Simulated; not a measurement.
# Functionals and the couplings of ZnAg (Pm-3m)

Aim: see how the functional changes the couplings of ZnAg (Pm-3m) at the wavevectors of a 2×2×2 supercell.

Main program and level: unnamed code; DFT PBEsol, scalar-relativistic, plane waves, PAW, in the first sound run; inputs show where later runs differ.

## (1) The starting structure

It takes space group Pm-3m (No. 221, cubic). The conventional cell has a = 3.156 Å, b = 3.156 Å, c = 3.156 Å, α = 90.00°, β = 90.00°, γ = 90.00°. Nearest to Zn lie 8 Ag at 2.73 Å. Ag has 8 Zn at 2.73 Å nearest. Farther neighbours are not listed.

## (2) Relaxation

The structure is brought to rest under this functional.

input.yaml reads:

```yaml
crystal:
  lattice:
    - [3.156, 0.0, 0.0]
    - [0.0, 3.156, 0.0]
    - [0.0, 0.0, 3.156]
  atoms:
    - { symbol: Zn, position: [0.5, 0.5, 0.5] }
    - { symbol: Ag, position: [0.0, 0.0, 0.0] }
kpoints:
  mp_grid: { grid: [10, 10, 10] }
hamiltonian:
  xc: pbesol
scf:
  occupations: { method: gaussian, width: 0.1 }
output:
  forces: true
  stress: true
  eigenvalues: true
relax:
  adjacent_minimum: "off"
  f_tol: 0.005
  max_steps: 80
  cell: { stress_tol: 0.05 }
```

Launch:

```bash
$ dft run input.yaml --threads 8 --pin off --max-ram 20480MiB --backend cpu --events-out ev --progress --plain --runs-dir out
```

Numbers of over 12 decimals in the logs are rounded to 6 here.

Output:

```text
[the first part of the log is left out]
  E_xc         = -320.606347
  E_vxc        = -288.524298  (∫ρ·V_xc dr)
  E_paw        = -5622.700031  (= ΣΔE_a)
  E_vpaw       = -802.792937  (= ΣTr[D̂ρ^β])
  E_aug_tail   = -0.000099  (compensation charges beyond the density's cutoff)
  E_ewald      = -4153.753997
  E_core_change = 1.120094  (= ΣΔE_core)
  E_smearing   = -0.003750  (= −TS)
  E_closure    = 0.000000  (closes the sum)
  Σ components = -10803.279459   (vs F -10803.279459, Δ=0.00e0)
--- Forces (eV/Å), atoms counted from 1 ---
  atom   1  Zn     0.00000000    -0.00000000     0.00000000
  atom   2  Ag     0.00000000    -0.00000000    -0.00000000
  max |Σ_I F_I| component: 4.79e-29 eV/Å
--- Stress (GPa, compression-positive) ---
        0.008248      -0.000000      -0.000000
       -0.000000       0.008248      -0.000000
        0.000000      -0.000000       0.008248
  P = ⅓ Tr σ = 0.0082 GPa (0.082 kbar)
--- Band table (eV; the first three rows and the last of 56) ---
  k-point 0: bands = ["-77.0588", "-40.5345", "-40.5345", "-40.5345", "5.8109", "7.5665", "7.5665", "8.2368", "8.2368", "8.2368", "10.0502", "10.0502", "11.2487", "11.2487", "11.2487", "20.9745", "20.9745", "20.9745", "26.3714", "26.8754"]
  k-point 1: bands = ["-77.0586", "-40.5379", "-40.5343", "-40.5343", "5.9807", "7.6018", "7.6153", "8.2342", "8.2342", "8.2513", "10.0233", "10.0887", "11.1543", "11.1543", "11.2342", "19.7297", "21.2652", "21.2652", "26.5893", "26.8531"]
  k-point 2: bands = ["-77.0582", "-40.5467", "-40.5336", "-40.5336", "6.4735", "7.6989", "7.7468", "8.2287", "8.2287", "8.2898", "9.9480", "10.1923", "10.9190", "10.9190", "11.1955", "17.5237", "22.0889", "22.0889", "26.7202", "26.7875"]
  k-point 55: bands = ["-77.0534", "-40.5635", "-40.5635", "-40.5635", "7.9483", "7.9483", "7.9483", "8.5788", "8.5788", "9.1963", "9.1963", "9.1963", "11.6565", "11.6565", "17.3982", "19.7336", "19.7336", "19.7336", "20.4594", "20.4594"]
--- Relaxed structure (4 steps of the walk, 4 accepted, 1 SCFs on fresh bases) ---
  F+E_penalty+E_count = -10803.27945919 eV   max|allowed force component| = 1.814e-29 eV/Å   (the final SCF, on the basis selected at the relaxed cell)
  cell:  # Å, volume = 30.2962 Å³
    - [3.117424, 0, 0]
    - [0, 3.117424, 0]
    - [0, 0, 3.117424]
  atoms:
    - { symbol: Zn, position: [0.500000, 0.500000, 0.500000] }
    - { symbol: Ag, position: [0, 0, 0] }
```

Wall time 2.2 s (8 threads of Arm Neoverse V1, shared host); peak memory 0.37 GiB.

Step by step:

```csv
step,energy less that of the first step (eV),largest force component (eV/Å),pressure (GPa),volume (Å³)
1,0.0000,0.0000,-3.86,31.43
2,-0.0139,0.0000,1.16,30.00
3,-0.0148,0.0000,-0.10,30.32
4,-0.0148,0.0000,0.00,30.30
5,-0.0142,0.0000,0.01,30.30
```

The log counts 1 steps on a newly chosen plane-wave basis, not all of them marked here; energy and pressure can jump at such steps.

```csv
"conventional cell, symmetrised",before,after,change
a (Å),3.156,3.117,-1.2 %
b (Å),3.156,3.117,-1.2 %
c (Å),3.156,3.117,-1.2 %
volume (Å³/atom),15.72,15.15,-3.6 %
```

The relaxed structure:

```xyz
2
Lattice="3.1174 0.0000 0.0000 0.0000 3.1174 0.0000 0.0000 0.0000 3.1174" Properties=species:S:1:pos:R:3 pbc="T T T"
Zn    1.5587    1.5587    1.5587
Ag    0.0000    0.0000    0.0000
```

Numbers from this step:

* pressure: 0.008248 GPa
* volume per atom: 15.15 Å³/atom
* metallic on mesh: yes
* gap on the k-mesh: 0 eV

The largest force is now zero by symmetry and the largest stress component 0.0082 GPa, small enough for phonons.

## (3) Couplings at the supercell's wavevectors: Gaussian smearing of 0.3 eV

Displaced supercells give the couplings at their own wavevectors under any functional, without linear response.

input.yaml reads:

```yaml
crystal:
  lattice:
    - [3.1174236643, 0.0, 0.0]
    - [0.0, 3.1174236643, 0.0]
    - [0.0, 0.0, 3.1174236643]
  atoms:
    - { symbol: Zn, position: [0.5, 0.5, 0.5] }
    - { symbol: Ag, position: [0.0, 0.0, 0.0] }
kpoints:
  mp_grid: { grid: [8, 8, 8] }
hamiltonian:
  xc: pbesol
scf:
  occupations: { method: gaussian, width: 0.3 }
output:
  eigenvalues: true
phonons:
  method: fd
  supercell: [2, 2, 2]
  temperatures: { t_max: 1000, t_step: 50 }
  qpath:
    path:
      - [[0.0, 0.0, 0.0], [0.0, 0.5, 0.0], [0.5, 0.5, 0.0], [0.0, 0.0, 0.0], [0.5, 0.5, 0.5], [0.0, 0.5, 0.0]]
      - [[0.5, 0.5, 0.5], [0.5, 0.5, 0.0]]
    npoints: 10
  commensurate_couplings: { mesh: [16, 16, 16] }
```

Output:

```text
[...]
Crystal: 16 atoms, lattice volume = 242.369 Å³
Basis set: ecut = 420 eV, 4729 PW (Γ), exchange–correlation on 90×90×90 points (8 copies of the dense FFT grid, shifted against one another)
Bands: 160, of which v1, the nominal top of the filled ones, is band 124 counted from 1 (123 counted from 0)
Symmetry: 384 space group operations
k-points: 10 of 64
[...]
SCF iter   1: F=—  HF=-86426.446389 eV  |F-HF|=—  |Δ(HF+E_count)|=         —  Δρ=1.52e-8  dr2=4.01e-13  ethr=1.00e-12  ⟨swp⟩=3.0  Hψ=3970  notcnv=0  defer=29
[...]
SCF iter   2: F=-86426.446389 eV  HF=-86426.446389 eV  |F-HF|=1.46e-11  |Δ(HF+E_count)|=  1.46e-11  Δρ=4.97e-9  dr2=2.84e-14  ethr=1.00e-12  ⟨swp⟩=5.4  Hψ=4011  notcnv=0
SCF 1 converged in 2 iterations: F = -86426.446389 eV  dr2 = 2.84e-14
[...]
Crystal: 2 atoms, lattice volume = 30.296 Å³
Basis set: ecut = 420 eV, 619 PW (Γ), exchange–correlation on 48×48×48 points (8 copies of the dense FFT grid, shifted against one another)
Bands: 20, of which v1, the nominal top of the filled ones, is band 16 counted from 1 (15 counted from 0)
Symmetry: 48 space group operations
k-points: 35 of 512
[...]
SCF iter   1: F=—  HF=-10803.309747 eV  |F-HF|=—  |Δ(HF+E_count)|=         —  Δρ=8.06e-3  dr2=1.62e-2  ethr=1.77e-3  ⟨swp⟩=4.9  Hψ=2786  notcnv=0
[...]
SCF iter   8: F=-10803.305799 eV  HF=-10803.305799 eV  |F-HF|=3.64e-12  |Δ(HF+E_count)|=  1.16e-10  Δρ=2.08e-7  dr2=8.04e-12  ethr=1.00e-12  ⟨swp⟩=2.9  Hψ=1694  notcnv=0
SCF 2 converged in 8 iterations: F = -10803.305799 eV  dr2 = 8.04e-12
[...]
NSCF: frozen V_eff on 165 k-points
phonons: the bands overlap, so this run is a metal and interpolates without the dipole-dipole term. If the crystal is really an insulator or semiconductor, its LO-TO splitting is missing
Symmetry: 6 space group operations
k-points: 13 of 64 (time reversal used)
iter 1 solved again at ethr=4.26e-8 eV; its pass at ethr=3.10e-3 eV (dr2=1.06e-4 eV) is discarded
[...]
SCF iter   9: F=-86426.446374 eV  HF=-86426.446374 eV  |F-HF|=0.00e0  |Δ(HF+E_count)|=    0.00e0  Δρ=4.22e-8  dr2=2.69e-12  ethr=1.00e-12  ⟨swp⟩=5.1  Hψ=7963  notcnv=0
SCF 3 converged in 9 iterations: F = -86426.446374 eV  dr2 = 2.69e-12
[...]
Symmetry: 4 space group operations
k-points: 21 of 64 (time reversal used)
[...]
SCF iter  10: F=-86426.446375 eV  HF=-86426.446375 eV  |F-HF|=2.91e-11  |Δ(HF+E_count)|=  2.91e-11  Δρ=1.08e-8  dr2=3.87e-13  ethr=1.00e-12  ⟨swp⟩=4.9  Hψ=11190  notcnv=0
SCF 4 converged in 10 iterations: F = -86426.446375 eV  dr2 = 3.87e-13
[...]
SCF converged after 2 iterations
Free energy (F): -86426.446389 eV
[...]
Internal energy: -86426.274816 eV  (E = F + TS)
E sigma→0 (E₀):  -86426.360603 eV
Entropy (-TS):   -0.171573 eV (-10.723 meV/atom)
Fermi energy:    15.440549 eV
[...]
--- Band table (eV; the first three rows and the last of 10) ---
  k-point 0: bands = [... 120 lower, 13.8309, 13.8309, 13.8309, 13.8309, 13.8309, 17.2038, 17.2038, 17.2038, ... 32 higher]
  k-point 1: bands = [... 120 lower, 13.5147, 13.5147, 14.0524, 14.5306, 14.5306, 17.2073, 17.3247, 17.9145, ... 32 higher]
  k-point 2: bands = [... 120 lower, 13.1880, 13.1880, 16.0390, 16.0390, 16.0390, 16.0390, 16.4232, 16.4232, ... 32 higher]
  k-point 9: bands = [... 120 lower, 18.6842, 18.6842, 18.6842, 18.6842, 18.6842, 18.6842, 18.6842, 18.6842, ... 32 higher]
--- Phonons: 2 displaced members + reference (amplitude 0.0025 Å, Σ member SCF iterations 19) ---
  symmetry images taken by strict's conditions (phonons.symmetry_images: auto; settled by the electron–phonon couplings asked for (phonons.commensurate_couplings))
  ASR residual: 1.020e-4 → 0.000e0 eV/Å²; symmetrization residual: 9.338e-6 eV/Å²
  largest component of a force at the reference: 2.3e-28 eV/Å
  ASR residual per site (eV/Å²): 1.02e-4 4.58e-6
  Γ frequencies (cm⁻¹): 0.00 0.00 0.00 162.38 162.38 162.38
  density of states and harmonic sums: on the 20×20×20 q-mesh, interpolated from the force constants of a 2×2×2 supercell (no non-analytic term)
  largest difference from the sums on the solved wave vectors: F 5.58e-2 eV, S 8.81e-5 and C_V 3.23e-5 eV/K
  zero-point energy: 0.043375 eV/cell   skipped modes (ω ≤ 0): 3   left out of the sums: 6.25e-5 of the cell's modes: C_V's classical limit lies that fraction below 3 k_B per atom; for a crystal, a wire or a layer, F and S can be off by more, and a phonons.interpolated_qmesh denser along its periods is the remedy for the sampling
--- Electron–phonon couplings at the supercell's wavevectors ---
  state of the undisplaced supercell: not shown to be the lowest
  width 0.196 eV: 0.2197 states/eV per spin and cell of the deck; 1.0 effective pairs of levels carry the sum of the wavevector with the fewest (too few for a mean over the Fermi surface: type a denser kpoints.mp_grid, or phonons.commensurate_couplings.mesh where the run serves it)
[...]
the sum of the mean-square elements of a wavevector's modes changes by up to 15050 % from one width to the next
  largest symmetry spillage (the part of a state that a symmetry operation carries out of the states read, times the state's relative weight): 3.0e-15; largest part of a state at the Fermi level at other wavevectors: 1.7e-15; largest part that the displaced supercells' bands leave out of one (if empty, times its weight): 7.1e-7; largest element of a rigid motion over the largest of one site's: 5.2e-17
--- Electron–phonon couplings at the supercell's wavevectors, on the mesh [16, 16, 16] ---
  state of the deck's cell: not shown to be the lowest (behind its own solve no lower one is searched for)
  the Fermi level of this mesh's own levels, counted from the SCF's: 0.1662 eV
[...]
```

It took 26 s on 8 threads; peak memory 2 GiB.

In the SCF lines HF is the Harris–Foulkes energy and dr2 the Hartree energy of the density residual, in eV; the loop may stop once dr2 is under the threshold and the program's other checks hold. Hψ counts applications of the Hamiltonian.

Numbers from this step:

* zero point energy: 0.04338 eV/cell
* share of imaginary modes in the plain interpolation between solved wavevectors: 0
* highest frequency, solved or plainly interpolated: 188.5 cm⁻¹
* Debye temperature (second moment): 233 K

At the supercell's wavevectors; few wavevectors, no converged lambda. Couplings at the supercell's wavevectors:

```csv
channel,q1,q2,q3,star,mode,omega (meV),"lambda, width 0.196 eV","lambda, width 0.393 eV","<D²> (eV/Å)², width 0.196 eV","<D²> (eV/Å)², width 0.393 eV"
1,0,0,0,1,4,20.13,1.25e-4,0.01138,5.13e-4,0.07775
1,0,0,0,1,5,20.13,1.25e-4,0.01138,5.13e-4,0.07775
1,0,0,0,1,6,20.13,1.25e-4,0.01138,5.13e-4,0.07775
1,0,0,0.5,3,1,11.79,2.40e-5,0.006369,6.52e-4,0.08372
1,0,0,0.5,3,2,11.79,2.40e-5,0.006369,6.52e-4,0.08372
1,0,0,0.5,3,3,15.89,0.0231,0.0408,1.141,0.9738
1,0,0,0.5,3,4,16.25,1.77e-5,0.004728,5.54e-4,0.0715
1,0,0,0.5,3,5,16.25,1.77e-5,0.004728,5.54e-4,0.0715
1,0,0,0.5,3,6,19.12,0.1357,0.2113,5.883,4.427
1,0,0.5,0.5,3,1,2.626,0.06549,0.0838,0.008545,0.02744
1,0,0.5,0.5,3,2,2.626,0.06549,0.0838,0.008545,0.02744
1,0,0.5,0.5,3,3,13.03,4.23e-7,4.27e-4,1.73e-6,0.004385
1,0,0.5,0.5,3,4,16.88,2.62e-9,1.83e-5,1.09e-8,1.91e-4
1,0,0.5,0.5,3,5,23.37,0.02267,0.02707,0.217,0.6502
1,0,0.5,0.5,3,6,23.37,0.02267,0.02707,0.217,0.6502
1,0.5,0.5,0.5,1,1,13.84,0.1227,0.1465,1.567,1.571
1,0.5,0.5,0.5,1,2,13.84,0.1227,0.1465,1.567,1.571
1,0.5,0.5,0.5,1,3,13.84,0.1227,0.1465,1.567,1.571
1,0.5,0.5,0.5,1,4,17.28,0.1239,0.1477,1.495,1.497
1,0.5,0.5,0.5,1,5,17.28,0.1239,0.1477,1.495,1.497
1,0.5,0.5,0.5,1,6,17.28,0.1239,0.1477,1.495,1.497
```

At the supercell's wavevectors; few wavevectors, no converged lambda. The same on a denser k mesh:

```csv
channel,q1,q2,q3,star,mode,omega (meV),"lambda, width 0.196 eV","lambda, width 0.393 eV","<D²> (eV/Å)², width 0.196 eV","<D²> (eV/Å)², width 0.393 eV"
1,0,0,0,1,4,20.13,0.03576,0.01612,0.1014,0.09794
1,0,0,0,1,5,20.13,0.03576,0.01612,0.1014,0.09794
1,0,0,0,1,6,20.13,0.03576,0.01612,0.1014,0.09794
1,0,0,0.5,3,1,11.79,0.03774,0.02865,0.2373,0.3132
1,0,0,0.5,3,2,11.79,0.03774,0.02865,0.2373,0.3132
1,0,0,0.5,3,3,15.89,0.08109,0.05032,0.9258,0.9986
1,0,0,0.5,3,4,16.25,0.02379,0.02032,0.1721,0.2556
1,0,0,0.5,3,5,16.25,0.02379,0.02032,0.1721,0.2556
1,0,0,0.5,3,6,19.12,0.3423,0.1716,3.431,2.99
1,0,0.5,0.5,3,1,2.626,0.06486,0.05009,0.03056,0.02921
1,0,0.5,0.5,3,2,2.626,0.06486,0.05009,0.03056,0.02921
1,0,0.5,0.5,3,3,13.03,1.61e-4,7.57e-4,0.002375,0.01385
1,0,0.5,0.5,3,4,16.88,4.03e-4,3.76e-4,0.00605,0.006987
1,0,0.5,0.5,3,5,23.37,0.02144,0.02004,0.7412,0.8572
1,0,0.5,0.5,3,6,23.37,0.02144,0.02004,0.7412,0.8572
1,0.5,0.5,0.5,1,1,13.84,0.02983,0.05222,0.9444,1.016
1,0.5,0.5,0.5,1,2,13.84,0.02983,0.05222,0.9444,1.016
1,0.5,0.5,0.5,1,3,13.84,0.02983,0.05222,0.9444,1.016
1,0.5,0.5,0.5,1,4,17.28,0.05608,0.09248,1.677,1.7
1,0.5,0.5,0.5,1,5,17.28,0.05608,0.09248,1.677,1.7
1,0.5,0.5,0.5,1,6,17.28,0.05608,0.09248,1.677,1.7
```

Among the solved wavevectors the lowest mode, translations apart, is 21.2 cm⁻¹, so these are real on this k mesh.

## (4) Couplings at the supercell's wavevectors: r2SCAN at the same cell, Gaussian smearing of 0.3 eV

Displaced supercells give the couplings at their own wavevectors under any functional, without linear response.

This step: DFT r2SCAN, scalar-relativistic, plane waves, PAW.

Edit input.yaml of step 3 so:

```diff
@@ -11,3 +11,3 @@
 hamiltonian:
-  xc: pbesol
+  xc: r2scan
 scf:
@@ -25,2 +25,2 @@
     npoints: 10
-  commensurate_couplings: { mesh: [16, 16, 16] }
+  commensurate_couplings: {}
```

Output:

```text
[...]
Crystal: 16 atoms, lattice volume = 242.369 Å³
Basis set: ecut = 500 eV, 6187 PW (Γ), exchange–correlation on 240×240×240 points (125 copies of the dense FFT grid, shifted against one another)
Bands: 160, of which v1, the nominal top of the filled ones, is band 124 counted from 1 (123 counted from 0)
Symmetry: 384 space group operations
k-points: 10 of 64
[...]
SCF iter   1: F=—  HF=-87437.560097 eV  |F-HF|=—  |Δ(HF+E_count)|=         —  Δρ=1.34e-7  dr2=2.67e-11  dr2_τ=9.81e-12  ethr=1.00e-12  ⟨swp⟩=3.0  Hψ=3968  notcnv=0  defer=47
[...]
SCF iter   2: F=-87437.560097 eV  HF=-87437.560097 eV  |F-HF|=0.00e0  |Δ(HF+E_count)|=  2.91e-11  Δρ=8.18e-8  dr2=7.97e-12  dr2_τ=2.06e-13  ethr=1.00e-12  ⟨swp⟩=6.7  Hψ=5324  notcnv=0
SCF 1 converged in 2 iterations: F = -87437.560097 eV  dr2 = 7.97e-12
[...]
SCF iter   2: F=-87437.560097 eV  HF=-87437.560097 eV  |F-HF|=2.91e-11  |Δ(HF+E_count)|=    0.00e0  Δρ=4.46e-8  dr2=2.54e-12  dr2_τ=1.18e-13  ethr=1.00e-12  ⟨swp⟩=3.9  Hψ=4501  notcnv=0
SCF 2 converged in 2 iterations: F = -87437.560097 eV  dr2 = 2.54e-12
[...]
Symmetry: 6 space group operations
k-points: 13 of 64 (time reversal used)
[...]
SCF iter   9: F=-87437.560081 eV  HF=-87437.560081 eV  |F-HF|=1.46e-11  |Δ(HF+E_count)|=    0.00e0  Δρ=4.75e-8  dr2=4.20e-12  dr2_τ=1.14e-13  ethr=1.00e-12  ⟨swp⟩=5.5  Hψ=8579  notcnv=0
SCF 3 converged in 9 iterations: F = -87437.560081 eV  dr2 = 4.20e-12
[...]
SCF iter   9: F=-87437.560082 eV  HF=-87437.560082 eV  |F-HF|=2.91e-11  |Δ(HF+E_count)|=  1.46e-11  Δρ=2.81e-8  dr2=2.84e-12  dr2_τ=1.04e-13  ethr=1.00e-12  ⟨swp⟩=5.2  Hψ=8666  notcnv=0
SCF 4 converged in 9 iterations: F = -87437.560082 eV  dr2 = 2.84e-12
SCF converged after 2 iterations
Free energy (F): -87437.560097 eV
[...]
Internal energy: -87437.389882 eV  (E = F + TS)
E sigma→0 (E₀):  -87437.474989 eV
Entropy (-TS):   -0.170215 eV (-10.638 meV/atom)
Fermi energy:    15.512082 eV
[...]
--- Band table (eV; the first three rows and the last of 10) ---
  k-point 0: bands = [... 120 lower, 13.8658, 13.8658, 13.8658, 13.8658, 13.8658, 17.4035, 17.4035, 17.4035, ... 32 higher]
  k-point 1: bands = [... 120 lower, 13.5105, 13.5105, 14.0815, 14.5753, 14.5753, 17.4245, 17.7036, 18.0906, ... 32 higher]
  k-point 2: bands = [... 120 lower, 13.1301, 13.1301, 16.1337, 16.1337, 16.1337, 16.1337, 16.6095, 16.6095, ... 32 higher]
  k-point 9: bands = [... 120 lower, 18.8855, 18.8855, 18.8855, 18.8855, 18.8855, 18.8855, 18.8855, 18.8855, ... 32 higher]
[...]
ASR residual: 1.170e-4 → 0.000e0 eV/Å²; symmetrization residual: 1.742e-5 eV/Å²
  largest component of a force at the reference: 1.8e-27 eV/Å
  ASR residual per site (eV/Å²): 1.17e-4 1.10e-5
  Γ frequencies (cm⁻¹): 0.00 0.00 0.00 165.16 165.16 165.16
[...]
--- Electron–phonon couplings at the supercell's wavevectors ---
  state of the undisplaced supercell: not shown to be the lowest
[...]
```

Run time: 36 s. Hardware: 8 threads; peak memory 2.9 GiB.

This step gave:

| Item | Value |
| --- | --- |
| zero point energy | 0.04432 eV/cell |
| highest frequency, solved or plainly interpolated | 192.3 cm⁻¹ |
| Debye temperature (second moment) | 238 K |

At the supercell's wavevectors; few wavevectors, no converged lambda. Couplings at the supercell's wavevectors:

```csv
channel,q1,q2,q3,star,mode,omega (meV),"lambda, width 0.196 eV","lambda, width 0.393 eV","<D²> (eV/Å)², width 0.196 eV","<D²> (eV/Å)², width 0.393 eV"
1,0,0,0,1,4,20.48,8.93e-5,0.01108,3.78e-4,0.0778
1,0,0,0,1,5,20.48,8.93e-5,0.01108,3.78e-4,0.0778
1,0,0,0,1,6,20.48,8.93e-5,0.01108,3.78e-4,0.0778
1,0,0,0.5,3,1,11.98,1.75e-5,0.006234,4.68e-4,0.08598
1,0,0,0.5,3,2,11.98,1.75e-5,0.006234,4.68e-4,0.08598
1,0,0,0.5,3,3,16.48,0.02287,0.03834,1.157,1.001
1,0,0,0.5,3,4,16.61,1.20e-5,0.004208,3.75e-4,0.06763
1,0,0,0.5,3,5,16.61,1.20e-5,0.004208,3.75e-4,0.06763
1,0,0,0.5,3,6,19.31,0.151,0.2283,6.359,4.957
1,0,0.5,0.5,3,1,3.177,0.07358,0.08819,0.01397,0.0413
1,0,0.5,0.5,3,2,3.177,0.07358,0.08819,0.01397,0.0413
1,0,0.5,0.5,3,3,13.06,2.62e-7,3.71e-4,1.08e-6,0.003761
1,0,0.5,0.5,3,4,17.24,2.80e-9,3.19e-5,1.21e-8,3.41e-4
1,0,0.5,0.5,3,5,23.84,0.02463,0.02882,0.2461,0.7103
1,0,0.5,0.5,3,6,23.84,0.02463,0.02882,0.2461,0.7103
1,0.5,0.5,0.5,1,1,14.34,0.1288,0.1506,1.677,1.68
1,0.5,0.5,0.5,1,2,14.34,0.1288,0.1506,1.677,1.68
1,0.5,0.5,0.5,1,3,14.34,0.1288,0.1506,1.677,1.68
1,0.5,0.5,0.5,1,4,17.47,0.1412,0.1649,1.653,1.654
1,0.5,0.5,0.5,1,5,17.47,0.1412,0.1649,1.653,1.654
1,0.5,0.5,0.5,1,6,17.47,0.1412,0.1649,1.653,1.654
```

Among the solved wavevectors the lowest mode, translations apart, is 25.6 cm⁻¹, so these are real on this k mesh.

Between step 3 and this run (r2SCAN and cutoff 500 eV) the value for the highest frequency, solved or plainly interpolated moves from 188 cm⁻¹ to 192 cm⁻¹ (+2 %).

(Continued in part 2 of 2.)

[Logs are printed without paths, hosts, clocks, repeated set-up lines and the standing remarks that a program may print on its own settings, such as how far it seeks lower states.]

[Hosts, paths, dates, database ids (printed as entryN), source tags and the programs' standing remarks are cut or masked in the printed files.]
